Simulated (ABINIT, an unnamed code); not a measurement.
# A GW chain in ABINIT: BaTe (Fm-3m), part 2 of 3

Aim: the G0W0 gap of BaTe (Fm-3m) on PBE, step by step.

ABINIT 10.8.3.22 (patched build); PBE and many-body steps on it, plane waves. Known limits of the many-body steps: not at the basis limit; exchange with frozen shells missing; no spin-orbit coupling; coarse k mesh.

So far. Step 2 (Ground state): The gap is indirect, with the least direct gap 0.37 eV higher.

The database entry behind the starting cell differs from later determinations by our own check (about 0.2 % short), so it need not match the best structure at ambient conditions.

## 3. Bands along the symmetry lines

Level of this step: DFT, PBE, plane waves, norm-conserving pseudopotentials (ABINIT).

Levels along a band path, at the cheap level, show where the edges lie and whether the meshes to come will hold them.

Contents of run.abi:

```
acell 3*1.0 Angstrom
rprim 
  -0.000000000000 3.493000000000 3.493000000000
  3.493000000000 -0.000000000000 3.493000000000
  3.493000000000 3.493000000000 -0.000000000000
ntypat 2
znucl 56 52
natom 2
typat 1 2
xred 
  0.000000000000 0.000000000000 0.000000000000
  0.500000000000 0.500000000000 0.500000000000
pp_dirpath "pseudos"
pseudos "Ba.upf, Te.upf"
ecut 34
iscf -2
irdden 1
kptopt 0
nkpt 50
kpt 
  0.00000000 0.00000000 0.00000000
  0.06250000 0.00000000 0.06250000
  0.12500000 0.00000000 0.12500000
  0.18750000 0.00000000 0.18750000
  0.25000000 0.00000000 0.25000000
  0.31250000 0.00000000 0.31250000
  0.37500000 0.00000000 0.37500000
  0.43750000 0.00000000 0.43750000
  0.50000000 0.00000000 0.50000000
  0.51562500 0.03125000 0.51562500
  0.53125000 0.06250000 0.53125000
  0.54687500 0.09375000 0.54687500
  0.56250000 0.12500000 0.56250000
  0.57812500 0.15625000 0.57812500
  0.59375000 0.18750000 0.59375000
  0.60937500 0.21875000 0.60937500
  0.62500000 0.25000000 0.62500000
  0.37500000 0.37500000 0.75000000
  0.32812500 0.32812500 0.65625000
  0.28125000 0.28125000 0.56250000
  0.23437500 0.23437500 0.46875000
  0.18750000 0.18750000 0.37500000
  0.14062500 0.14062500 0.28125000
  0.09375000 0.09375000 0.18750000
  0.04687500 0.04687500 0.09375000
  0.00000000 0.00000000 0.00000000
  0.06250000 0.06250000 0.06250000
  0.12500000 0.12500000 0.12500000
  0.18750000 0.18750000 0.18750000
  0.25000000 0.25000000 0.25000000
  0.31250000 0.31250000 0.31250000
  0.37500000 0.37500000 0.37500000
  0.43750000 0.43750000 0.43750000
  0.50000000 0.50000000 0.50000000
  0.50000000 0.46875000 0.53125000
  0.50000000 0.43750000 0.56250000
  0.50000000 0.40625000 0.59375000
  0.50000000 0.37500000 0.62500000
  0.50000000 0.34375000 0.65625000
  0.50000000 0.31250000 0.68750000
  0.50000000 0.28125000 0.71875000
  0.50000000 0.25000000 0.75000000
  0.50000000 0.21875000 0.71875000
  0.50000000 0.18750000 0.68750000
  0.50000000 0.15625000 0.65625000
  0.50000000 0.12500000 0.62500000
  0.50000000 0.09375000 0.59375000
  0.50000000 0.06250000 0.56250000
  0.50000000 0.03125000 0.53125000
  0.50000000 0.00000000 0.50000000
istwfk *1
nband 20
nbdbuf 2
tolwfr 1e-08
nstep 40
prtwf 0
prtvol 0
indata_prefix "in"
outdata_prefix "out"
tmpdata_prefix "tmp"
```

Run with:

```sh
> abinit run.abi > log
```

Numbers of over 12 decimals in the logs are rounded to 6 here.

What it wrote:

```text
.Version 10.8.3.22 of ABINIT. v10.8.2 released Aug 2026.

 Symmetries : space group Fm -3 m (#225); Bravais cF (face-center cubic)
[... echo of the input left out ...]
== DATASET  1 ==================================================================
-   mpi_nproc: 1, omp_nthreads: -1 (-1 if OMP is not activated)

--- !DatasetInfo
iteration_state: {dtset: 1, }
dimensions: {natom: 2, nkpt: 50, mband: 20, nsppol: 1, nspinor: 1, nspden: 1, mpw: 5577, }
cutoff_energies: {ecut:  34.0, pawecutdg:  -1.0, }
electrons: {nelect:   2.60000000E+01, charge:   0.00000000E+00, occopt:   1.00000000E+00, tsmear:   1.00000000E-02, }

 Real(R)+Recip(G) space primitive vectors, cartesian coordinates (Bohr,Bohr^-1):
 R(1)=  0.0000000  6.6008134  6.6008134  G(1)= -0.0757482  0.0757482  0.0757482
 R(2)=  6.6008134  0.0000000  6.6008134  G(2)=  0.0757482 -0.0757482  0.0757482
 R(3)=  6.6008134  6.6008134  0.0000000  G(3)=  0.0757482  0.0757482 -0.0757482
 Unit cell volume ucvol=  5.7520461E+02 bohr^3
 Angles (23,13,12)=  6.00000000E+01  6.00000000E+01  6.00000000E+01 degrees

 getcut: wavevector=  0.0000  0.0000  0.0000  ngfft=  50  50  50
         ecut(hartree)=     34.000   => boxcut(ratio)=   2.04139

--- Pseudopotential description ------------------------------------------------
- Ba Generated using ONCVPSP code by D. R. Hamann
- 56.00000  10.00000  171031                  znucl, zion, pspdat
12 -101130 2 -1 1958                          pspcod,pspxc,lmax,lloc,mmax
     nproj     2     2     2
  pspatm : epsatm=   26.75150155
         --- l  ekb(1:nproj) -->
             0    6.667868    0.674319
             1    5.008801    0.408242
             2    2.532546    0.415477
 pspatm: atomic psp has been read  and splines computed

- Te Generated using ONCVPSP code by D. R. Hamann
- 52.00000  16.00000  171031                  znucl, zion, pspdat
12 -101130 2 -1 1294                          pspcod,pspxc,lmax,lloc,mmax
     nproj     2     2     2
  pspatm : epsatm=   36.72599971
         --- l  ekb(1:nproj) -->
[...]
pspatm: atomic psp has been read  and splines computed

--------------------------------------------------------------------------------

================================================================================
 prteigrs : about to open file out_EIG
 Non-SCF case, kpt    1 (  0.00000  0.00000  0.00000), residuals and eigenvalues=
  3.96E-09  7.97E-09  1.48E-09  3.41E-09  4.86E-09  4.54E-09  1.46E-09  2.38E-09
  6.41E-09  4.34E-09  1.95E-09  2.41E-09  6.20E-09  3.30E-09  1.51E-09  3.07E-09
  5.67E-09  7.02E-09  3.94E-09  1.03E-08
 -1.1524E+00 -1.1524E+00 -1.1520E+00 -1.1520E+00 -1.1520E+00 -8.5830E-01
 -3.1210E-01 -3.1210E-01 -3.1210E-01 -2.1706E-01  1.3362E-01  1.3362E-01
  1.3362E-01  2.4209E-01  2.4232E-01  2.4232E-01  2.4232E-01  2.6525E-01
  2.6525E-01  3.8839E-01
 Non-SCF case, kpt    2 (  0.06250  0.00000  0.06250), residuals and eigenvalues=
[...]
2.7689E-01  3.9466E-01
 Non-SCF case, kpt    3 (  0.12500  0.00000  0.12500), residuals and eigenvalues=
[...]
8.11E-09  7.11E-09  7.81E-09  1.90E-07
[...]
3.1111E-01  4.1186E-01
[...]
Non-SCF case, kpt   49 (  0.50000  0.03125  0.53125), residuals and eigenvalues=
[...]
3.4671E-01  4.2039E-01
 Non-SCF case, kpt   50 (  0.50000  0.00000  0.50000), residuals and eigenvalues=
[...]
-3.1995E-01 -3.1525E-01 -3.1525E-01 -2.0948E-01  9.2700E-02  1.1990E-01
  1.1990E-01  1.9024E-01  2.9817E-01  3.0622E-01  3.4136E-01  3.4669E-01
  3.4669E-01  4.2030E-01

--- !ResultsGS
iteration_state: {dtset: 1, }
comment   : Summary of ground state results
lattice_vectors:
- [ -0.0000000,   6.6008134,   6.6008134, ]
- [  6.6008134,  -0.0000000,   6.6008134, ]
- [  6.6008134,   6.6008134,  -0.0000000, ]
lattice_lengths: [   9.33496,    9.33496,    9.33496, ]
lattice_angles: [ 60.000,  60.000,  60.000, ] # degrees, (23, 13, 12)
lattice_volume:   5.7520461E+02
convergence: {deltae:  0.000E+00, res2:  0.000E+00, residm:  9.937E-09, diffor:  0.000E+00, }
etotal    :  -1.33080750E+02
entropy   :   0.00000000E+00
fermie    :   1.33616166E-01
cartesian_stress_tensor: null
pressure_GPa: null
xred      :
- [  0.0000E+00,   0.0000E+00,   0.0000E+00, Ba]
- [  5.0000E-01,   5.0000E-01,   5.0000E-01, Te]
cartesian_forces: null
force_length_stats: {min: null, max: null, mean: null, }

 Integrated electronic density in atomic spheres:
 ------------------------------------------------
 Atom  Sphere_radius  Integrated_density
[...]
================================================================================

 ----iterations are completed or convergence reached----

 Mean square residual over all n,k,spin=   43.616E-10; max=  99.367E-10
 reduced coordinates (array xred) for    2 atoms
       0.000000000000      0.000000000000      0.000000000000
       0.500000000000      0.500000000000      0.500000000000

 cartesian coordinates (angstrom) at end:
[...]
length scales=  1.889726125908  1.889726125908  1.889726125908 bohr
              =  1.000000000000  1.000000000000  1.000000000000 angstroms
 prteigrs : about to open file out_EIG
 Eigenvalues (hartree) for nkpt=  50  k points:
 kpt#   1, nband= 20, wtk=  1.00000, kpt=  0.0000  0.0000  0.0000 (reduced coord)
[...]
kpt#   2, nband= 20, wtk=  1.00000, kpt=  0.0625  0.0000  0.0625 (reduced coord)
[...]
kpt#   3, nband= 20, wtk=  1.00000, kpt=  0.1250  0.0000  0.1250 (reduced coord)
[...]
kpt#  49, nband= 20, wtk=  1.00000, kpt=  0.5000  0.0313  0.5313 (reduced coord)
[...]
0.34087    0.34484    0.34671    0.42039
 kpt#  50, nband= 20, wtk=  1.00000, kpt=  0.5000  0.0000  0.5000 (reduced coord)
  -1.15238   -1.15236   -1.15201   -1.15200   -1.15200   -0.85761   -0.31995   -0.31525
  -0.31525   -0.20948    0.09270    0.11990    0.11990    0.19024    0.29817    0.30622
   0.34136    0.34669    0.34669    0.42030

== END DATASET(S) ==============================================================
================================================================================

 -outvars: echo values of variables after computation  --------
            nband          20
             nkpt          50
          spgroup         225
 [... the other variables as echoed above ...]

 Calculation completed.
```

Numbers from this step:

| Property | Result |
| --- | --- |
| gap | 1.541 eV |
| k of the valence top | 0, 0, 0 |
| k of the conduction bottom | 0.5, 0, 0.5 |
| least direct gap | 1.914 eV |

The gap is 1.541 eV, as in the run before at this level.

The electronic bands at the labelled points (eV, zero at the top of the highest filled band):

```
    point  band 10  band 11  band 12  band 13  band 14  band 15  band 16  band 17
        Γ    -9.54     0.00     0.00     0.00     2.95     2.96     2.96     2.96
  halfway    -9.22    -1.51    -0.30    -0.30     2.10     3.81     3.97     4.60
        X    -9.34    -1.11    -0.37    -0.37     1.54     4.48     4.70     5.65
  halfway    -9.28    -1.10    -0.69    -0.50     1.86     4.80     5.08     5.55
        U    -9.14    -1.26    -1.04    -0.76     2.59     5.04     5.22     5.24
jump to K    -9.14    -1.26    -1.04    -0.76     2.59     5.04     5.22     5.24
  halfway    -9.08    -1.61    -0.91    -0.53     3.37     3.63     3.94     4.58
        Γ    -9.54     0.00     0.00     0.00     2.95     2.96     2.96     2.96
  halfway    -9.16    -1.36    -0.66    -0.66     3.14     3.68     3.68     4.88
        L    -8.80    -2.23    -1.12    -1.12     4.20     4.81     4.95     4.95
  halfway    -8.96    -1.81    -1.02    -0.99     3.72     4.00     5.27     5.52
        W    -9.13    -1.27    -0.93    -0.93     3.54     3.54     4.87     5.19
  halfway    -9.23    -1.08    -0.87    -0.62     2.17     4.67     5.05     5.45
        X    -9.34    -1.11    -0.37    -0.37     1.54     4.48     4.70     5.65
```

The electronic bands as a text plot (rows in eV, shown from -8.0 to 3.6 only):

```
    3.3 |+++++             +    +++++++++++++++         ++++
    2.9 |++++                      +++++++++                +
    2.4 |    +           ++                                  +
    1.9 |     +++++    ++                                     ++
    1.4 |          ++++                                         +
    0.9 |
    0.4 |
    0.0 |*****                     ********
   -0.5 |     ************    *******    ****                ****
   -1.0 |  **      ****************        * ********************
   -1.5 |    ******       **    *           ***        ****
   -2.0 |                   ****               ** *****
   -2.5 |                                        *
   -2.9 |
   -3.4 |
   -3.9 |
   -4.4 |
   -4.9 |
   -5.3 |
   -5.8 |
   -6.3 |
   -6.8 |
   -7.3 |
   -7.8 |
         Γ           X  U|K            Γ         L        W     X
```

## 4. Empty states on the mesh, 2×2×2 mesh, 165 bands

The sums over transitions need many empty states on a uniform mesh; this step solves for them.

Contents of run.abi:

```
acell 3*1.0 Angstrom
rprim 
  -0.000000000000 3.493000000000 3.493000000000
  3.493000000000 -0.000000000000 3.493000000000
  3.493000000000 3.493000000000 -0.000000000000
ntypat 2
znucl 56 52
natom 2
typat 1 2
xred 
  0.000000000000 0.000000000000 0.000000000000
  0.500000000000 0.500000000000 0.500000000000
pp_dirpath "pseudos"
pseudos "Ba.upf, Te.upf"
ecut 34
ngkpt 2 2 2
nshiftk 1
shiftk 0 0 0
kptopt 1
chksymbreak 0
iscf -2
irdden 1
istwfk *1
nband 165
nbdbuf 14
tolwfr 1e-09
nstep 60
prtvol 0
indata_prefix "in"
outdata_prefix "out"
tmpdata_prefix "tmp"
```

Run with:

```sh
> abinit run.abi > log
```

What it wrote:

```text
.Version 10.8.3.22 of ABINIT. v10.8.2 released Aug 2026.

 Symmetries : space group Fm -3 m (#225); Bravais cF (face-center cubic)
[... echo of the input left out ...]
== DATASET  1 ==================================================================
-   mpi_nproc: 1, omp_nthreads: -1 (-1 if OMP is not activated)

--- !DatasetInfo
iteration_state: {dtset: 1, }
dimensions: {natom: 2, nkpt: 3, mband: 165, nsppol: 1, nspinor: 1, nspden: 1, mpw: 5577, }
cutoff_energies: {ecut:  34.0, pawecutdg:  -1.0, }
electrons: {nelect:   2.60000000E+01, charge:   0.00000000E+00, occopt:   1.00000000E+00, tsmear:   1.00000000E-02, }

 Real(R)+Recip(G) space primitive vectors, cartesian coordinates (Bohr,Bohr^-1):
 R(1)=  0.0000000  6.6008134  6.6008134  G(1)= -0.0757482  0.0757482  0.0757482
 R(2)=  6.6008134  0.0000000  6.6008134  G(2)=  0.0757482 -0.0757482  0.0757482
 R(3)=  6.6008134  6.6008134  0.0000000  G(3)=  0.0757482  0.0757482 -0.0757482
 Unit cell volume ucvol=  5.7520461E+02 bohr^3
 Angles (23,13,12)=  6.00000000E+01  6.00000000E+01  6.00000000E+01 degrees

 getcut: wavevector=  0.0000  0.0000  0.0000  ngfft=  50  50  50
         ecut(hartree)=     34.000   => boxcut(ratio)=   2.04139

--- Pseudopotential description ------------------------------------------------
- Ba Generated using ONCVPSP code by D. R. Hamann
- 56.00000  10.00000  171031                  znucl, zion, pspdat
12 -101130 2 -1 1958                          pspcod,pspxc,lmax,lloc,mmax
     nproj     2     2     2
  pspatm : epsatm=   26.75150155
         --- l  ekb(1:nproj) -->
             0    6.667868    0.674319
             1    5.008801    0.408242
             2    2.532546    0.415477
 pspatm: atomic psp has been read  and splines computed

- Te Generated using ONCVPSP code by D. R. Hamann
- 52.00000  16.00000  171031                  znucl, zion, pspdat
12 -101130 2 -1 1294                          pspcod,pspxc,lmax,lloc,mmax
     nproj     2     2     2
  pspatm : epsatm=   36.72599971
         --- l  ekb(1:nproj) -->
[...]
pspatm: atomic psp has been read  and splines computed

--------------------------------------------------------------------------------

================================================================================
 prteigrs : about to open file out_EIG
 Non-SCF case, kpt    1 (  0.00000  0.00000  0.00000), residuals and eigenvalues=
  1.14E-10  1.06E-10  1.58E-10  1.17E-10  1.45E-10  8.01E-10  2.49E-10  3.86E-10
  7.22E-10  3.44E-10  2.27E-10  4.73E-10  7.16E-10  8.90E-10  1.18E-10  2.94E-10
  5.52E-10  3.06E-10  9.94E-10  3.31E-10  1.21E-10  5.94E-10  6.96E-10  3.50E-10
[...]
1.44E-06  2.75E-07  3.28E-06  7.93E-04  1.97E-06
 -1.1524E+00 -1.1524E+00 -1.1520E+00 -1.1520E+00 -1.1520E+00 -8.5830E-01
 -3.1210E-01 -3.1210E-01 -3.1210E-01 -2.1706E-01  1.3362E-01  1.3362E-01
  1.3362E-01  2.4209E-01  2.4232E-01  2.4232E-01  2.4232E-01  2.6525E-01
[...]
2.7167E+00  2.7744E+00  2.7744E+00  2.7744E+00  2.8375E+00  2.8578E+00
  2.8578E+00  2.8578E+00  2.8776E+00  2.8776E+00  2.8776E+00  2.9236E+00
[...]
prteigrs : prtvol=0 or 1, do not print more k-points.

--- !ResultsGS
iteration_state: {dtset: 1, }
comment   : Summary of ground state results
lattice_vectors:
- [ -0.0000000,   6.6008134,   6.6008134, ]
- [  6.6008134,  -0.0000000,   6.6008134, ]
- [  6.6008134,   6.6008134,  -0.0000000, ]
lattice_lengths: [   9.33496,    9.33496,    9.33496, ]
lattice_angles: [ 60.000,  60.000,  60.000, ] # degrees, (23, 13, 12)
lattice_volume:   5.7520461E+02
convergence: {deltae:  0.000E+00, res2:  0.000E+00, residm:  9.963E-10, diffor:  0.000E+00, }
etotal    :  -1.33080750E+02
entropy   :   0.00000000E+00
fermie    :   1.33616166E-01
cartesian_stress_tensor: null
pressure_GPa: null
xred      :
- [  0.0000E+00,   0.0000E+00,   0.0000E+00, Ba]
- [  5.0000E-01,   5.0000E-01,   5.0000E-01, Te]
cartesian_forces: null
force_length_stats: {min: null, max: null, mean: null, }

 Integrated electronic density in atomic spheres:
 ------------------------------------------------
 Atom  Sphere_radius  Integrated_density
[...]
================================================================================

 ----iterations are completed or convergence reached----

 Mean square residual over all n,k,spin=   46.428E-11; max=  99.627E-11
 reduced coordinates (array xred) for    2 atoms
       0.000000000000      0.000000000000      0.000000000000
       0.500000000000      0.500000000000      0.500000000000

 cartesian coordinates (angstrom) at end:
    1      0.000000     0.000000     0.000000
    2      3.493000     3.493000     3.493000
 length scales=  1.889726125908  1.889726125908  1.889726125908 bohr
              =  1.000000000000  1.000000000000  1.000000000000 angstroms
 prteigrs : about to open file out_EIG
 Eigenvalues (hartree) for nkpt=   3  k points:
 kpt#   1, nband=165, wtk=  0.12500, kpt=  0.0000  0.0000  0.0000 (reduced coord)
[...]
2.69094    2.69112    2.69112    2.70736    2.71669    2.71669    2.71669    2.77439
   2.77439    2.77439    2.83749    2.85781    2.85781    2.85781    2.87756    2.87756
   2.87756    2.92362    2.92363    2.92720    2.95408
 prteigrs : prtvol=0 or 1, do not print more k-points.

== END DATASET(S) ==============================================================
================================================================================

 -outvars: echo values of variables after computation  --------
            nband         165
             nkpt           3
          spgroup         225
 [... the other variables as echoed above ...]

 Calculation completed.
```

Numbers from this step:

```yaml
gap: 1.541 eV
k_of_the_valence_top: 0, 0, 0
k_of_the_conduction_bottom: 0.5, 0.5, 0
least_direct_gap: 1.914 eV
k_points_computed: 3
lowest_point_of_the_top_converged_band_above_the_valence_top: 70.2889 eV
```

On this mesh the gap is 1.541 eV.

## 5. Screening, 2×2×2 mesh, 151 bands, screening to 176.9 eV

The RPA dielectric matrix is built and inverted for each q.

This step: RPA screening on PBE, plane waves, norm-conserving pseudopotentials.

Changes to run.abi since step 4:

```diff
@@ -20,10 +20,11 @@
 chksymbreak 0
-iscf -2
-irdden 1
 istwfk *1
-nband 165
-nbdbuf 14
-tolwfr 1e-09
-nstep 60
-prtvol 0
+occopt 1
+irdwfk 1
+optdriver 3
+nband 151
+ecuteps 6.5
+inclvkb 2
+awtr 1
+symchi 1
 indata_prefix "in"
```

Run with:

```sh
> abinit run.abi > log
```

What it wrote:

```text
.Version 10.8.3.22 of ABINIT. v10.8.2 released Aug 2026.

 Symmetries : space group Fm -3 m (#225); Bravais cF (face-center cubic)
[... echo of the input left out ...]
== DATASET  1 ==================================================================
-   mpi_nproc: 1, omp_nthreads: -1 (-1 if OMP is not activated)

--- !DatasetInfo
iteration_state: {dtset: 1, }
dimensions: {natom: 2, nkpt: 3, mband: 151, nsppol: 1, nspinor: 1, nspden: 1, mpw: 5577, }
cutoff_energies: {ecut:  34.0, pawecutdg:  -1.0, }
electrons: {nelect:   2.60000000E+01, charge:   0.00000000E+00, occopt:   1.00000000E+00, tsmear:   1.00000000E-02, }

 SCREENING: Calculation of the susceptibility and dielectric matrices

 Based on a program developped by R.W. Godby, V. Olevano, G. Onida, and L. Reining.
 Incorporated in ABINIT by V. Olevano, G.-M. Rignanese, and M. Torrent.
.Using double precision arithmetic ; gwpc =  8

[... cell and pseudopotentials left out ...]
--------------------------------------------------------------------------------

 ==== K-mesh for the wavefunctions ====
 Number of points in the irreducible wedge :     3
[... list of points left out ...]
 Together with 48 symmetry operations and time-reversal symmetry
 yields     8 points in the full Brillouin Zone.

 ==== Q-mesh for the screening function ====
 Number of points in the irreducible wedge :     3
[... list of points left out ...]
 Together with 48 symmetry operations and time-reversal symmetry
 yields     8 points in the full Brillouin Zone.

 setmesh: FFT mesh size selected  =    36x   36x   36
          total number of points  =        46656

 vcoul_init : cutoff-mode = AUXILIARY_FUNCTION
 q-points for optical limit:   1
     1)      0.000010    0.000020    0.000030

- screening: taking advantage of time-reversal symmetry
- Maximum band index for partially occupied states nbvw = 13
- Remaining bands to be divided among processors   nbcw = 138
- Number of bands treated by each node ~138

 Number of electrons calculated from density =   26.0000; Expected =   26.0000
 average of density, n =  0.045201
 r_s =    1.7415
 omega_plasma =   20.5084 [eV]

 calculating chi0 at frequencies [eV] :
  1    0.000000E+00    0.000000E+00
  2    0.000000E+00    2.050837E+01

--------------------------------------------------------------------------------
  q-point number  1        q = ( 0.000000, 0.000000, 0.000000) [r.l.u.]
--------------------------------------------------------------------------------
[... chi0 elements left out ...]
 For q-point:  0.000010 0.000020 0.000030
  dielectric constant =  11.4555
  dielectric constant without local fields =  13.8588

  Average fulfillment of the sum rule on Im[epsilon] for q-point    1 :     83.86  [%]
[... wings left out ...]
  q-point number  2        q = ( 0.500000, 0.000000, 0.000000) [r.l.u.]
--------------------------------------------------------------------------------
[... chi0 elements left out ...]
  Average fulfillment of the sum rule on Im[epsilon] for q-point    2 :     92.20  [%]

 [... 1 further q-points ...]
```

Numbers from this step:

| Property | Result |
| --- | --- |
| ε∞ with local fields, on this mesh, along the program's q direction | 11.46 |
| the same without local fields | 13.86 |
| plasma frequency | 20.51 eV |
| plane waves in the screening matrix | 459 |

Local fields lower ε∞ by 17 %. On a Γ-centred mesh this coarse the value itself is usually too large, while a short band sum pulls it down.

[end of part 2 of 3]

[Paths, hosts, dates, memory and timing lines, banners, echoed tables and standing remarks are left out of the program output.]

[Logs are printed without paths, hosts, clocks, repeated set-up lines and the standing remarks that a program may print on its own settings, such as how far it seeks lower states.]

[Runs of the session that timed out or met a known fault of the program may be left out.]

[Hosts, paths, dates, database ids (printed as entryN), source tags and the programs' standing remarks are cut or masked in the printed files.]

[G0W0 gaps are taken among the corrected bands and points alone; a level outside them can change the order at an edge.]

[Where the unnamed code stands beside ABINIT at settings called matched, ABINIT's density can come from a denser mesh and the files from another edition; pairs whose starting gaps differed by over 0.03 eV were left out, so agreement reads better than it is.]
